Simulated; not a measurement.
# Optical response of ZnS (Wurtzite-2H), part 2 of 2

Aim: the dielectric function of ZnS (Wurtzite-2H), and the optical constants that follow from it. The cell comes from an older database entry, whose edges can differ from later determinations, mostly by under a per cent.

DFT, PBE, plane-wave PAW, default files, scalar-relativistic, independent-particle optical response without local fields.

So far, electronic dielectric constant ε∞, mean over x, y and z (by symmetry where fewer were run): step 3 (spectrum) 6.25.

The database entry behind the starting cell differs from later determinations by our own check (about 0.4 % short), so it need not match the best structure at ambient conditions.

### 4. Static response with local fields

Perturbation theory gives the static response with local fields and the functional's kernel, and it needs no empty bands.

This step: DFT, PBE, plane-wave PAW, default files, scalar-relativistic, static field response by perturbation theory with local fields.

input.yaml reads:

```yaml
crystal:
  lattice:
    - [3.811, 0.0, 0.0]
    - [-1.9055, 3.3004228138, 0.0]
    - [0.0, 0.0, 6.234]
  atoms:
    - { symbol: Zn, position: [0.6666666667, 0.3333333333, 0.5] }
    - { symbol: Zn, position: [0.3333333333, 0.6666666667, 0.0] }
    - { symbol: S, position: [0.6666666667, 0.3333333333, 0.885] }
    - { symbol: S, position: [0.3333333333, 0.6666666667, 0.385] }
kpoints:
  mp_grid: { grid: [7, 7, 4] }
scf:
  occupations: { method: fixed }
hamiltonian:
  xc: pbe
  pseudopotentials: { kind: paw }
dielectric: {}
```

Run with:

```console
> dft run input.yaml --threads 4 --pin off --max-ram 8192MiB --backend cpu --events-out ev --progress --plain --runs-dir out
```

Numbers of over 12 decimals in the logs are rounded to 6 here.

What it wrote:

```text
[...]
Crystal: 4 atoms, lattice volume = 78.411 Å³
Basis set: ecut = 420 eV, 1521 PW (Γ), exchange–correlation on 54×54×96 points (8 copies of the dense FFT grid, shifted against one another)
Bands: 22, of which v1, the nominal top of the filled ones, is band 18 counted from 1 (17 counted from 0)
Symmetry: 12 space group operations
k-points: 60 of 196 (irreducible under 2 space group operations, time reversal used)
[...]
SCF iter   1: F=—  HF=-8445.419340 eV  |F-HF|=—  |Δ(HF+E_count)|=         —  Δρ=4.96e-4  dr2=1.60e-4  ethr=1.77e-3  ⟨swp⟩=5.2  Hψ=5670  notcnv=0  defer=120
[...]
SCF iter   9: F=-8445.419711 eV  HF=-8445.419711 eV  |F-HF|=1.09e-11  |Δ(HF+E_count)|=  7.64e-11  Δρ=1.83e-7  dr2=1.65e-11  ethr=1.00e-12  ⟨swp⟩=4.2  Hψ=4829  notcnv=0
SCF 1 converged in 9 iterations: F = -8445.419711 eV  dr2 = 1.65e-11
[...]
DFPT response loops at Γ: preconditioner auto → Resta (q_TF=auto, 2.396 Å⁻¹)  ε∞=5.2 (no band partly filled); β = 1.00, the filter's whole step (`scf.mixing.beta` (0.50) is not read by the response loops at its default; to damp them type it under 1.00, their step now; it binds the ground state too); Broyden in place of MSR1
── the response to a field inside a basis, on 10×10×6 k-points: an SCF that follows is theirs, and a resumed run solves both again ──
Bands: 19, of which v1, the nominal top of the filled ones, is band 18 counted from 1 (17 counted from 0)
k-points: 90 of 600 (irreducible under 4 space group operations, time reversal used)
[...]
Eigensolver: Dense (90 Hₖ)
SCF iter   1: F=—  HF=-8445.416553 eV  |F-HF|=—  |Δ(HF+E_count)|=         —  Δρ=2.07e-4  dr2=1.25e-5  ethr=1.00e-1
[...]
SCF iter   5: F=-8445.416551 eV  HF=-8445.416551 eV  |F-HF|=2.08e-9  |Δ(HF+E_count)|=   1.58e-7  Δρ=1.96e-6  dr2=1.77e-9  ethr=4.30e-11
SCF 1 converged in 5 iterations: F = -8445.416551 eV  dr2 = 1.77e-9
[...]
SCF converged after 9 iterations
Free energy (F): -8445.419711 eV
[...]
Internal energy: -8445.419711 eV  (E = F + TS)
E sigma→0 (E₀):  -8445.419711 eV
Fermi energy:    5.866356 eV
[...]
--- Band table (eV; the first three rows and the last of 60) ---
  k-point 0: bands = [... 14 lower, 5.0091, 5.8556, 5.8556, 5.8664, 8.1138, 8.8582, 12.1425, 12.1425]
  k-point 1: bands = [... 14 lower, 5.1245, 5.1245, 5.7220, 5.7220, 8.9907, 9.0230, 12.1082, 12.2298]
  k-point 2: bands = [... 14 lower, 5.4142, 5.4142, 5.4142, 5.4142, 9.3741, 9.3741, 12.5692, 12.5692]
  k-point 59: bands = [... 14 lower, 3.1672, 3.5087, 4.3474, 4.8685, 10.0320, 10.7604, 11.5533, 12.0723]
--- Dielectric response (ions clamped): 3 representative field directions + reference, inside a basis on a mesh of 600 k-points (Σ response iterations 15) ---
  ε∞ (high-frequency dielectric tensor):
        5.841614     0.000000     0.000000
        0.000000     5.841614     0.000000
        0.000000     0.000000     5.902111
  Born effective charges Z* (e; rows j = field, columns β = displacement):
    site 0:
         1.93273   -0.00000   -0.00000
        -0.00000    1.93273   -0.00000
         0.00000   -0.00000    2.04122
    site 1:
         1.93273   -0.00000   -0.00000
        -0.00000    1.93273    0.00000
        -0.00000    0.00000    2.04122
    site 2:
        -1.93273    0.00000    0.00000
        -0.00000   -1.93273   -0.00000
         0.00000   -0.00000   -2.04122
    site 3:
        -1.93273    0.00000   -0.00000
         0.00000   -1.93273    0.00000
        -0.00000    0.00000   -2.04122
  Z* charge neutrality: 2.202e-3 e pre-enforcement
  solved inside a basis spanned on kpoints, on 10×10×6 k-points, its susceptibility summed on 14×14×8: ε∞ is read to err by 1.8e-2, Z* by 1.3e-2 e (field_mesh: kpoints solves on kpoints); Z* is corrected for what the basis lacks
```

Wall time 44 s (4 threads of Arm Neoverse V1, shared host); peak memory 0.85 GiB; 2.8 min of CPU time.

Numbers from this step:

| Property | Result |
| --- | --- |
| electronic dielectric constant ε∞, mean over x, y and z (by symmetry where fewer were run) | 5.862 |

ε∞ with local fields:

```
5.84 0.00 0.00
0.00 5.84 0.00
0.00 0.00 5.90
```

Diagonal elements. Born, by row:

| atom | Z*xx (e) | Z*yy (e) | Z*zz (e) |
| --- | --- | --- | --- |
| Zn1 | 1.933 | 1.933 | 2.041 |
| Zn2 | 1.933 | 1.933 | 2.041 |
| S3 | -1.933 | -1.933 | -2.041 |
| S4 | -1.933 | -1.933 | -2.041 |

Mean Born charges are Zn +1.97 and S -1.97, against formal valences of +2 and -2. They lie near the ionic values.

### 5. Outcome

```json
{
 "gap on the path": "2.25 eV",
 "least direct gap on the path": "2.25 eV",
 "electronic dielectric constant ε∞, mean over x, y and z (by symmetry where fewer were run) (independent particles)": "6.25",
 "absorption onset, first axis (α over 10⁴ cm⁻¹, or the direct gap if that lies higher)": "2.29 eV",
 "main peak of Im epsilon, first axis": "6.95 eV",
 "photocurrent from vertical transitions in a film 500 nm thick on a perfect mirror (two passes), AM1.5G, no front reflection, all carriers collected": "8.88 mA/cm²",
 "electronic dielectric constant ε∞, mean over x, y and z (by symmetry where fewer were run) (static response with local fields)": "5.86"
}
```

In words: At this level (PBE, independent particles) ZnS has a mean ε∞ = 6.25 (5.86 with local fields) and n = 2.52 at 1550 nm (E ∥ x); absorption sets in near 2.3 eV, and Im ε peaks at 7.0 eV (E ∥ x). The gap on the path is direct, 2.25 eV. The absorption coefficient passes 10⁴ cm⁻¹ at 2.29 eV, inside the visible range. Distinct maxima of Im ε, read by a parabola through the highest points, lie at 5.38 eV (12), 5.86 eV (12) and 6.95 eV (13) for E ∥ x or y. The static values by axis are 6.23 (xy), 6.28 (z). The f-sum over the summed bands holds 17.7 of the cell's 36 electrons outside the frozen cores, 4 of which lie in bands more than 12 eV below the Fermi level, whose transitions come at higher energies. Up to 20 eV the strength has a mean oscillator energy of 7.2 eV, close to the main peak. Through 1 µm of it, D65 light comes out yellow (x = 0.536, y = 0.447; 37 % transmitted). A larger true gap would move the edge to shorter wavelengths and change the colour. With local fields and the functional's kernel the static response is 5.86 against 6.25 for independent particles (-6 %). In the base spectrum excitons and phonon-assisted transitions are missing, and so are local fields; PBE gaps are as a rule too small, which pulls the onset down and ε∞ up. In the base run ε includes the program's bounded estimate of what the bands above those summed add.

[Logs are printed without paths, hosts, clocks, repeated set-up lines and the standing remarks that a program may print on its own settings, such as how far it seeks lower states.]

[Hosts, paths, dates, database ids (printed as entryN), source tags and the programs' standing remarks are cut or masked in the printed files.]
